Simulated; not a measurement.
## ZrO2 (Cubic zirconia): deformation potentials from strained cells

Aim: how do the band edges of ZrO2 (Cubic zirconia) move and split under small strains? The cell was relaxed beforehand at this level; its volume lies 0.3 % under that of the starting entry.

Main program and level: unnamed code; DFT PBEsol, scalar-relativistic, plane waves, PAW; PAW set soft_1.

The database entry behind the starting cell differs from later determinations by our own check (about 0.5 % short), so it need not match the best structure at ambient conditions.

## (1) The starting structure

Symmetry: Fm-3m, No. 225, cubic system. Conventional cell: a = 5.064 Å, b = 5.064 Å, c = 5.064 Å, α = 90.00°, β = 90.00°, γ = 90.00°. Nearest to Zr lie 8 O at 2.19 Å. O has 4 Zr at 2.19 Å nearest. Farther neighbours and most contacts between anions are not listed.

## (2) Tighter thresholds

The runs that follow take small differences, which need a base closer to rest than an ordinary relaxation gives.

input.yaml

```yaml
crystal:
  lattice:
    - [0.0, 2.5320992537, 2.5320992537]
    - [2.5320992537, 0.0, 2.5320992537]
    - [2.5320992537, 2.5320992537, 0.0]
  atoms:
    - { symbol: Zr, position: [0.0, 0.0, 0.0] }
    - { symbol: O, position: [0.25, 0.25, 0.25] }
    - { symbol: O, position: [0.75, 0.75, 0.75] }
kpoints:
  mp_grid: { grid: [6, 6, 6] }
hamiltonian:
  xc: pbesol
  pseudopotentials: { kind: paw, paw: { folder: soft_1 }, xc_functional: pbe }
scf:
  occupations: { method: fixed }
output:
  forces: true
  stress: true
  eigenvalues: true
  write_density: true
  write_potential: true
  elf: true
  volumetric_format: npy
basis:
  ecutwfc: 600.0
relax:
  adjacent_minimum: "off"
  f_tol: 0.001
  max_steps: 60
  cell: { stress_tol: 0.01 }
```

Launch:

```console
dft run input.yaml --threads 8 --pin off --max-ram 16384MiB --backend cpu --events-out ev --progress --plain --runs-dir out
```

Numbers of over 12 decimals in the logs are rounded to 6 here.

Output:

```text
Engine: dft, aarch64-unknown-linux-gnu
Pseudopotentials: kind: paw
Pseudopotential: Zr, paw, valence charge 12, recommended cutoff 420 eV (normal), soft_1/Zr.paw
Pseudopotential: O, paw, valence charge 6, recommended cutoff 420 eV (normal), soft_1/O.paw
Functional definition: PBEsol
  exchange = pbesol_x
  correlation = pbesol_c
Crystal: 3 atoms, lattice volume = 32.469 Å³
[...]
F+E_penalty+E_count = -5255.66717433 eV   max|allowed force component| = 2.506e-18 eV/Å   (the final SCF, on the basis selected at the relaxed cell)
  cell:  # Å, volume = 32.4692 Å³
    - [0.0, 2.5320992537, 2.5320992537]
    - [2.5320992537, 0.0, 2.5320992537]
    - [2.5320992537, 2.5320992537, 0.0]
  atoms:
    - { symbol: Zr, position: [0.0, 0.0, 0.0] }
    - { symbol: O, position: [0.250000, 0.250000, 0.250000] }
    - { symbol: O, position: [0.750000, 0.750000, 0.750000] }
[key lines of the parts left out:]
SCF converged after 6 iterations
Free energy (F): -5255.667174 eV
Fermi energy:    12.213698 eV
P = ⅓ Tr σ = -0.0006 GPa (-0.006 kbar)
```

Elapsed: 0.71 s, on 8 threads of Arm Neoverse V1, shared host; peak memory 0.34 GiB; 3.2 s of CPU time.

Little changed from the start: no atom moved by 0.005 Å and no cell edge by 0.1 %.

A gap read on the k-mesh alone can miss the band edges.

Numbers from this step:

```
free energy                         : -5255.6672 eV
pressure                            : -6.42e-4 GPa
energy per atom                     : -1751.8891 eV
volume per atom                     : 10.82 Å³/atom
VBM k                               : 0, -0.5, -0.5
CBM k                               : 0, 0, 0
gap on the ground-state mesh        : 3.331 eV
direct gap on the ground-state mesh : 3.763 eV
```

## (3) Curvature at the band edges

Central differences along 13 directions give the curvature at each extremum. Two step lengths are used, which the caption names.

input.yaml, the sections that differ from step 2:

```yaml
scf:
  occupations: { method: gaussian, width: 0.01 }
  n_extra_bands: 9
output:
  eigenvalues: true
  eigenstates:
    kpoints:
      - [0.0, 0.0, 0.0]
      - [0.0, 0.003223969, 0.003223969]
      - [0.003223969, 0.0, 0.003223969]
      - [0.003223969, 0.003223969, 0.0]
      - [0.00227969, 0.00227969, 0.004559381]
      - [-0.00227969, 0.00227969, 0.0]
      - [0.00227969, 0.004559381, 0.00227969]
      - [-0.00227969, 0.0, 0.00227969]
      [... 257 more points cut here ...]
checkpoint:
  read: start.run
  write: ck
  compress: false
  write_wavefunctions: false
  write_every: 100000
# crystal, kpoints, hamiltonian, basis: as in step 2
# relax: removed
```

Output:

```text
Warning: checkpoint.read: basis.xc_grid differs: saved 2, current 1 (points along each axis for each point of the dense box; where the key is left out runs that use forces, runs that use the stress, dielectric runs by a finite field, finite-displacement phonons, runs of phonons.displacement_patterns under a GGA or a meta-GGA, phonons by method: dfpt, dielectric runs by the response, runs on support functions, runs on [...]
[...]
--- Band table (eV; the first three rows and the last of 16) ---
  k-point 0: bands = [... 8 lower, 6.8404, 11.6669, 11.6669, 11.6669, 15.5451, 15.5451, 18.6915, 21.7957, ... 5 higher]
  k-point 1: bands = [... 8 lower, 7.5805, 11.0508, 11.2022, 11.2022, 16.0155, 16.0155, 19.3289, 21.0644, ... 5 higher]
  k-point 2: bands = [... 8 lower, 8.9822, 10.0960, 10.6478, 10.6478, 16.3487, 16.3487, 18.5738, 20.9229, ... 5 higher]
  k-point 15: bands = [... 8 lower, 9.3837, 10.2098, 10.7643, 12.0610, 16.4254, 16.9359, 18.3607, 19.0187, ... 5 higher]
[key lines of the parts left out:]
SCF converged after 2 iterations
Free energy (F): -5255.667177 eV
Fermi energy:    13.879402 eV
```

Run time: 1.6 s. Hardware: 8 threads; peak memory 0.41 GiB; 10 s of CPU time.

This step gave:

* gap: 3.331 eV
* least direct gap at the extrema: 3.763 eV

Principal masses from central differences at 0.008 and 0.03 1/Å; none where several bands meet, where no mass tensor could be fitted or where the gap at the point is too small for a parabola. Band extrema:

```
      band     point  k1      k2       k3  valleys in the zone  degeneracy  E - E_VBM (eV)  direct gap there (eV)  m1 (m_e)  m2 (m_e)  m3 (m_e)  DOS mass of one valley (m_e)  conductivity mass (m_e)  non-parabolicity (1/eV)
conduction         Γ   0       0        0                    1           2           3.331                  3.878         -         -         -                             -                        -                        -
conduction         X   0    -0.5     -0.5                    3           1           3.763                  3.763      1.08      1.08      1.54                          1.22                      1.2                        -
conduction  Γ-K 0.66   0  0.2471  -0.2471                   12           1           3.789                  4.386     0.992      2.02      2.22                          1.64                     1.54                        -
   valence         X   0    -0.5     -0.5                    3           1               0                  3.763     0.273      3.09      3.09                          1.38                    0.696                        -
   valence  Γ-K 0.41   0   0.153   -0.153                   12           1         -0.4665                  4.265     0.368      3.96      4.44                          1.86                    0.938                        -
```

The refined gap is 3.331 eV, within a few meV of the value on the ground-state mesh.

## (4) Strained cell: uniform, +0.5 %

Uniform scaling of the cell gives the volume potentials and the stiffness against it.

The cell differs from the one that the last finished run ended in (a 3.581 → 3.599 Å, b 3.581 → 3.599 Å, c 3.581 → 3.599 Å).

input.yaml

```yaml
crystal:
  lattice:
    - [0.0, 2.54475975, 2.54475975]
    - [2.54475975, 0.0, 2.54475975]
    - [2.54475975, 2.54475975, 0.0]
  atoms:
    - { symbol: Zr, position: [0.0, 0.0, 0.0] }
    - { symbol: O, position: [0.25, 0.25, 0.25] }
    - { symbol: O, position: [0.75, 0.75, 0.75] }
kpoints:
  mp_grid: { grid: [6, 6, 6] }
hamiltonian:
  xc: pbesol
  pseudopotentials: { kind: paw, paw: { folder: soft_1 }, xc_functional: pbe }
scf:
  occupations: { method: gaussian, width: 0.01 }
  n_extra_bands: 7
output:
  forces: true
  stress: true
  eigenvalues: true
  eigenstates:
    kpoints:
      - [0.0, 0.0, 0.0]
      - [0.0, 0.5, 0.5]
      - [0.5, 0.0, 0.5]
      - [0.5, 0.5, 0.0]
      - [0.0, -0.247125765, 0.247133272]
      - [-0.247125765, 0.0, 0.247133272]
      - [-0.247125765, 0.247133272, 0.0]
      - [-0.247125765, -0.494259037, -0.247125765]
      - [-0.247125765, -0.247125765, -0.494259037]
      - [-0.494259037, -0.247125765, -0.247125765]
      - [0.0, 0.5, 0.5]
      - [0.5, 0.0, 0.5]
      - [0.5, 0.5, 0.0]
  write_potential: true
  volumetric_format: npy
basis:
  ecutwfc: 600.0
```

Output:

```text
[...]
Crystal: 3 atoms, lattice volume = 32.959 Å³
Basis set: ecut = 600 eV, 1067 PW (Γ), exchange–correlation on 60×60×60 points (8 copies of the dense FFT grid, shifted against one another)
Bands: 19, of which v1, the nominal top of the filled ones, is band 12 counted from 1 (11 counted from 0)
Symmetry: 48 space group operations
[...]
k-points: 16 of 216
[...]
k-point 0: bands = [... 8 lower, 6.6836, 11.4276, 11.4276, 11.4276, 15.2609, 15.2609, 18.3366, 21.3690, ... 3 higher]
  k-point 1: bands = [... 8 lower, 7.4038, 10.8128, 10.9713, 10.9713, 15.7173, 15.7173, 18.9790, 20.6593, ... 3 higher]
  k-point 2: bands = [... 8 lower, 8.7751, 9.8617, 10.4201, 10.4201, 16.0412, 16.0412, 18.2225, 20.5205, ... 3 higher]
  k-point 15: bands = [... 8 lower, 9.1640, 9.9893, 10.5396, 11.8194, 16.1194, 16.6142, 17.9838, 18.6445, ... 3 higher]
[key lines of the parts left out:]
SCF converged after 7 iterations
Free energy (F): -5255.661466 eV
Fermi energy:    13.614894 eV
P = ⅓ Tr σ = -3.6892 GPa (-36.892 kbar)
```

The job ended after 0.56 s (8 threads; peak memory 0.33 GiB).

From the run's Fermi level; bands 1 to 12 are filled. Levels at the listed points:

| k1 | k2 | k3 | band 10 (eV) | band 11 (eV) | band 12 (eV) | band 13 (eV) | band 14 (eV) | band 15 (eV) |
| --- | --- | --- | --- | --- | --- | --- | --- | --- |
| 0 | 0 | 0 | -2.187 | -2.187 | -2.187 | 1.646 | 1.646 | 4.722 |
| 0 | 0.5 | 0.5 | -3.172 | -3.172 | -1.646 | 2.065 | 3.051 | 4.181 |
| 0.5 | 0 | 0.5 | -3.172 | -3.172 | -1.646 | 2.065 | 3.051 | 4.181 |
| 0.5 | 0.5 | 0 | -3.172 | -3.172 | -1.646 | 2.065 | 3.051 | 4.181 |
| 0 | -0.2471 | 0.2471 | -4.277 | -3.705 | -2.247 | 2.094 | 2.999 | 5.038 |
| -0.2471 | 0 | 0.2471 | -4.277 | -3.705 | -2.247 | 2.094 | 2.999 | 5.038 |
| -0.2471 | 0.2471 | 0 | -4.277 | -3.705 | -2.247 | 2.094 | 2.999 | 5.038 |
| -0.2471 | -0.4943 | -0.2471 | -4.277 | -3.705 | -2.247 | 2.094 | 2.999 | 5.038 |
| -0.2471 | -0.2471 | -0.4943 | -4.277 | -3.705 | -2.247 | 2.094 | 2.999 | 5.038 |
| -0.4943 | -0.2471 | -0.2471 | -4.277 | -3.705 | -2.247 | 2.094 | 2.999 | 5.038 |
| 0 | 0.5 | 0.5 | -3.172 | -3.172 | -1.646 | 2.065 | 3.051 | 4.181 |
| 0.5 | 0 | 0.5 | -3.172 | -3.172 | -1.646 | 2.065 | 3.051 | 4.181 |
| 0.5 | 0.5 | 0 | -3.172 | -3.172 | -1.646 | 2.065 | 3.051 | 4.181 |

The pressure is -3.69 GPa.

The run ends at a pressure of -3.69 GPa.

## (5) Strained cell: uniform, -0.5 %

The same strain reversed: the difference of the two runs gives the linear term.

The cell differs from the one that the last finished run ended in (a 3.599 → 3.563 Å, b 3.599 → 3.563 Å, c 3.599 → 3.563 Å).

input.yaml: that of step 4 with these lines changed.

```diff
@@ -2,5 +2,5 @@
   lattice:
-    - [0.0, 2.54475975, 2.54475975]
-    - [2.54475975, 0.0, 2.54475975]
-    - [2.54475975, 2.54475975, 0.0]
+    - [0.0, 2.5194387574, 2.5194387574]
+    - [2.5194387574, 0.0, 2.5194387574]
+    - [2.5194387574, 2.5194387574, 0.0]
   atoms:
```

Output:

```text
[...]
Crystal: 3 atoms, lattice volume = 31.985 Å³
Basis set: ecut = 600 eV, 1067 PW (Γ), exchange–correlation on 60×60×60 points (8 copies of the dense FFT grid, shifted against one another)
Bands: 19, of which v1, the nominal top of the filled ones, is band 12 counted from 1 (11 counted from 0)
Symmetry: 48 space group operations
[...]
k-points: 16 of 216
[...]
k-point 0: bands = [... 8 lower, 6.9999, 11.9104, 11.9104, 11.9104, 15.8335, 15.8335, 19.0518, 22.2301, ... 3 higher]
  k-point 1: bands = [... 8 lower, 7.7605, 11.2931, 11.4372, 11.4372, 16.3184, 16.3184, 19.6838, 21.4767, ... 3 higher]
  k-point 2: bands = [... 8 lower, 9.1934, 10.3351, 10.8799, 10.8799, 16.6611, 16.6611, 18.9297, 21.3324, ... 3 higher]
  k-point 15: bands = [... 8 lower, 9.6082, 10.4345, 10.9930, 12.3068, 16.7365, 17.2629, 18.7446, 19.3995, ... 3 higher]
[key lines of the parts left out:]
SCF converged after 7 iterations
Free energy (F): -5255.661283 eV
Fermi energy:    14.148181 eV
P = ⅓ Tr σ = 3.9474 GPa (39.474 kbar)
```

Elapsed: 0.55 s, on 8 threads; peak memory 0.33 GiB; 2.4 s of CPU time.

From the run's Fermi level; bands 1 to 12 are filled. Levels at the listed points:

```
     k1       k2       k3  band 10 (eV)  band 11 (eV)  band 12 (eV)  band 13 (eV)  band 14 (eV)  band 15 (eV)
      0        0        0        -2.238        -2.238        -2.238         1.685         1.685         4.904
      0      0.5      0.5        -3.256        -3.256        -1.685         2.131          3.17         4.415
    0.5        0      0.5        -3.256        -3.256        -1.685         2.131          3.17         4.415
    0.5      0.5        0        -3.256        -3.256        -1.685         2.131          3.17         4.415
      0  -0.2471   0.2471        -4.387         -3.79         -2.28         2.152         3.118          5.23
-0.2471        0   0.2471        -4.387         -3.79         -2.28         2.152         3.118          5.23
-0.2471   0.2471        0        -4.387         -3.79         -2.28         2.152         3.118          5.23
-0.2471  -0.4943  -0.2471        -4.387         -3.79         -2.28         2.152         3.118          5.23
-0.2471  -0.2471  -0.4943        -4.387         -3.79         -2.28         2.152         3.118          5.23
-0.4943  -0.2471  -0.2471        -4.387         -3.79         -2.28         2.152         3.118          5.23
      0      0.5      0.5        -3.256        -3.256        -1.685         2.131          3.17         4.415
    0.5        0      0.5        -3.256        -3.256        -1.685         2.131          3.17         4.415
    0.5      0.5        0        -3.256        -3.256        -1.685         2.131          3.17         4.415
```

The pressure is 3.95 GPa.

The run ends at a pressure of 3.95 GPa.

## (6) Strained cell: along z, +0.5 %

A stretch along z lowers the symmetry: it can split degenerate edges and shift valleys on the z axis against those on x and y.

The cell differs from the one that the last finished run ended in (a 3.563 → 3.590 Å, b 3.563 → 3.590 Å, c 3.563 → 3.581 Å).

input.yaml: that of step 5 with these lines changed.

```diff
@@ -2,5 +2,5 @@
   lattice:
-    - [0.0, 2.5194387574, 2.5194387574]
-    - [2.5194387574, 0.0, 2.5194387574]
-    - [2.5194387574, 2.5194387574, 0.0]
+    - [0.0, 2.5320992537, 2.54475975]
+    - [2.5320992537, 0.0, 2.54475975]
+    - [2.5320992537, 2.5320992537, 0.0]
   atoms:
```

Output:

```text
[...]
Crystal: 3 atoms, lattice volume = 32.632 Å³
Basis set: ecut = 600 eV, 1067 PW (Γ), exchange–correlation on 60×60×60 points (8 copies of the dense FFT grid, shifted against one another)
Bands: 19, of which v1, the nominal top of the filled ones, is band 12 counted from 1 (11 counted from 0)
Symmetry: 16 space group operations
[...]
k-points: 30 of 216
[...]
k-point 0: bands = [... 8 lower, 6.7924, 11.5440, 11.6084, 11.6084, 15.4253, 15.4740, 18.5736, 21.6516, ... 3 higher]
  k-point 1: bands = [... 8 lower, 7.5215, 10.9666, 11.1114, 11.1434, 15.8979, 15.9330, 19.2124, 20.9285, ... 3 higher]
  k-point 2: bands = [... 8 lower, 8.9129, 10.0173, 10.5636, 10.5803, 16.2456, 16.2458, 18.4563, 20.7880, ... 3 higher]
  k-point 29: bands = [... 8 lower, 8.9349, 10.6061, 10.6061, 12.0958, 15.8721, 16.8813, 18.0030, 19.4877, ... 3 higher]
[key lines of the parts left out:]
SCF converged after 7 iterations
Free energy (F): -5255.665793 eV
Fermi energy:    13.787752 eV
P = ⅓ Tr σ = -1.2553 GPa (-12.553 kbar)
```

The job ended after 0.68 s (8 threads; peak memory 0.35 GiB; 3.4 s of CPU time).

From the run's Fermi level; bands 1 to 12 are filled. Levels at the listed points:

```
     k1       k2       k3  band 10 (eV)  band 11 (eV)  band 12 (eV)  band 13 (eV)  band 14 (eV)  band 15 (eV)
      0        0        0        -2.244        -2.179        -2.179         1.638         1.686         4.786
      0      0.5      0.5        -3.248         -3.16        -1.638         2.091         3.095         4.283
    0.5        0      0.5        -3.248         -3.16        -1.638         2.091         3.095         4.283
    0.5      0.5        0        -3.182        -3.182        -1.692         2.084         3.094         4.215
      0  -0.2471   0.2471        -4.315        -3.724        -2.237         2.103         3.043         5.125
-0.2471        0   0.2471        -4.315        -3.724        -2.237         2.103         3.043         5.125
-0.2471   0.2471        0        -4.299        -3.741        -2.289         2.143         3.038         5.064
-0.2471  -0.4943  -0.2471        -4.315        -3.724        -2.237         2.103         3.043         5.125
-0.2471  -0.2471  -0.4943        -4.299        -3.741        -2.289         2.143         3.038         5.064
-0.4943  -0.2471  -0.2471        -4.315        -3.724        -2.237         2.103         3.043         5.125
      0      0.5      0.5        -3.248         -3.16        -1.638         2.091         3.095         4.283
    0.5        0      0.5        -3.248         -3.16        -1.638         2.091         3.095         4.283
    0.5      0.5        0        -3.182        -3.182        -1.692         2.084         3.094         4.215
```

At this level the gap is 3.28 eV on the k-mesh of the self-consistent run, which can miss the band edges.

## (7) Strained cell: along z, -0.5 %

The same strain reversed: the difference of the two runs gives the linear term.

The cell differs from the one that the last finished run ended in (a 3.590 → 3.572 Å, b 3.590 → 3.572 Å, γ 59.8 → 60.2°).

input.yaml: that of step 6 with these lines changed.

```diff
@@ -2,4 +2,4 @@
   lattice:
-    - [0.0, 2.5320992537, 2.54475975]
-    - [2.5320992537, 0.0, 2.54475975]
+    - [0.0, 2.5320992537, 2.5194387574]
+    - [2.5320992537, 0.0, 2.5194387574]
     - [2.5320992537, 2.5320992537, 0.0]
```

Output:

```text
[...]
Crystal: 3 atoms, lattice volume = 32.307 Å³
Basis set: ecut = 600 eV, 1067 PW (Γ), exchange–correlation on 60×60×60 points (8 copies of the dense FFT grid, shifted against one another)
Bands: 19, of which v1, the nominal top of the filled ones, is band 12 counted from 1 (11 counted from 0)
Symmetry: 16 space group operations
[...]
k-points: 30 of 216
[...]
k-point 0: bands = [... 8 lower, 6.8959, 11.7260, 11.7260, 11.7916, 15.6163, 15.6647, 18.8120, 21.9393, ... 3 higher]
  k-point 1: bands = [... 8 lower, 7.6404, 11.1274, 11.2618, 11.3029, 16.0983, 16.1332, 19.4474, 21.2009, ... 3 higher]
  k-point 2: bands = [... 8 lower, 9.0523, 10.1751, 10.7164, 10.7340, 16.4520, 16.4525, 18.6920, 21.0586, ... 3 higher]
  k-point 29: bands = [... 8 lower, 9.0820, 10.7257, 10.7257, 12.3336, 16.0825, 17.0981, 18.3499, 19.7769, ... 3 higher]
[key lines of the parts left out:]
SCF converged after 7 iterations
Free energy (F): -5255.665773 eV
Fermi energy:    13.974970 eV
P = ⅓ Tr σ = 1.2889 GPa (12.889 kbar)
```

Run time: 0.66 s. Hardware: 8 threads; peak memory 0.35 GiB.

From the run's Fermi level; bands 1 to 12 are filled. Levels at the listed points:

```csv
k1,k2,k3,band 10 (eV),band 11 (eV),band 12 (eV),band 13 (eV),band 14 (eV),band 15 (eV)
0,0,0,-2.249,-2.249,-2.183,1.641,1.69,4.837
0,0.5,0.5,-3.272,-3.182,-1.697,2.098,3.125,4.306
0.5,0,0.5,-3.272,-3.182,-1.697,2.098,3.125,4.306
0.5,0.5,0,-3.249,-3.249,-1.641,2.107,3.123,4.375
0,-0.2471,0.2471,-4.351,-3.773,-2.292,2.14,3.07,5.139
-0.2471,0,0.2471,-4.351,-3.773,-2.292,2.14,3.07,5.139
-0.2471,0.2471,0,-4.367,-3.756,-2.24,2.1,3.075,5.2
-0.2471,-0.4943,-0.2471,-4.351,-3.773,-2.292,2.14,3.07,5.139
-0.2471,-0.2471,-0.4943,-4.367,-3.756,-2.24,2.1,3.075,5.2
-0.4943,-0.2471,-0.2471,-4.351,-3.773,-2.292,2.14,3.07,5.139
0,0.5,0.5,-3.272,-3.182,-1.697,2.098,3.125,4.306
0.5,0,0.5,-3.272,-3.182,-1.697,2.098,3.125,4.306
0.5,0.5,0,-3.249,-3.249,-1.641,2.107,3.123,4.375
```

The run ends at a pressure of 1.29 GPa.

[end of part 1 of 2]

[Launcher and loader lines and one remark on files are left out of these logs.]

[Logs are printed without paths, hosts, clocks, repeated set-up lines and the standing remarks that a program may print on its own settings, such as how far it seeks lower states.]

[Hosts, paths, dates, database ids (printed as entryN), source tags and the programs' standing remarks are cut or masked in the printed files.]
